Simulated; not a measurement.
# ZnS (F-43m): stress along the axis against strain, fitted and tested on a withheld row

The database entry behind the starting cell differs from later determinations by our own check (about 0.1 % short), so it need not match the best structure at ambient conditions.

System: ZnS (F-43m), 1 S and 1 Zn in the cell. From the study “ZnS (F-43m) under uniaxial strain along [110]”.

Method: DFT PBE, scalar-relativistic, plane waves, PAW; PAW set soft_1. Settings shared by all rows: cutoff 420 eV. Only the zone centre was solved, so an instability at another wavevector cannot show here.

Stress is positive in compression; energies are extrapolated to zero smearing, and E0 is that at rest; the edges not held and the atoms are relaxed in each cell.

Results; the value marked ? is withheld:

| strain (%) | stress along the axis (GPa) |
| --- | --- |
| -4 | ? |
| -3 | 2.841 |
| -2 | 1.864 |
| -1 | 0.917 |
| 0 | 0.000 |
| 1 | -0.887 |
| 2 | -1.743 |
| 3 | -2.566 |
| 4 | -3.355 |

**Question.** What stress along the axis should the row at strain = -4 % hold? Fit a suitable law to the other rows.

**Law.** Hooke's law makes the stress proportional to the strain at first, and higher-order elasticity bends the line, so a cubic is fitted; stress is positive in compression. In symbols, σ = c0 + c1 x + c2 x² + c3 x³, x in %, with stress along the axis in GPa.

**Fit.** Least squares on 8 rows gives c0 = -4.3074e-4, c1 = -0.9024, c2 = 0.01533 and c3 = 1.4899e-4.

| strain (%) | computed | fit | computed − fit |
| --- | --- | --- | --- |
| -3 | 2.841 | 2.8407 | 0.0003 |
| -2 | 1.864 | 1.8645 | -0.0005 |
| -1 | 0.917 | 0.9172 | -0.0002 |
| 0 | 0.000 | -0.0004 | 0.0004 |
| 1 | -0.887 | -0.8874 | 0.0004 |
| 2 | -1.743 | -1.7427 | -0.0003 |
| 3 | -2.566 | -2.5656 | -0.0004 |
| 4 | -3.355 | -3.3552 | 0.0002 |

The slope at zero strain gives a Young’s modulus of −100 c1 = 90.2 GPa along [110].

**Prediction.** At strain = -4 % the law predicts 3.8449 GPa. The computed value is 3.851 GPa, 0.0061 above the prediction (0.2 % of it). The row lies beyond the fitted rows, so this is an extrapolation. The miss is 18 times the rms residual of the fit, 0.0003.

Wall times in the study that this comes from, which may hold more runs than are used here (PBE, ZnS, 2 atoms, cutoff 420 eV), all on 4 threads of Intel Xeon Platinum 8259CL at 2.50GHz (Skylake/Cascade Lake), shared host:

| run | k-mesh | runs | wall time |
| --- | --- | --- | --- |
| cell relaxation | 10×10×10 | 1 | 4.4 s |
| cell relaxation | 12×12×12 | 9 | 5.6 to 21 s each |
| DFPT phonons | 12×12×12 | 9 | 30 to 34 s each |

[Hosts, paths, dates, database ids (printed as entryN), source tags and the programs' standing remarks are cut or masked in the printed files.]
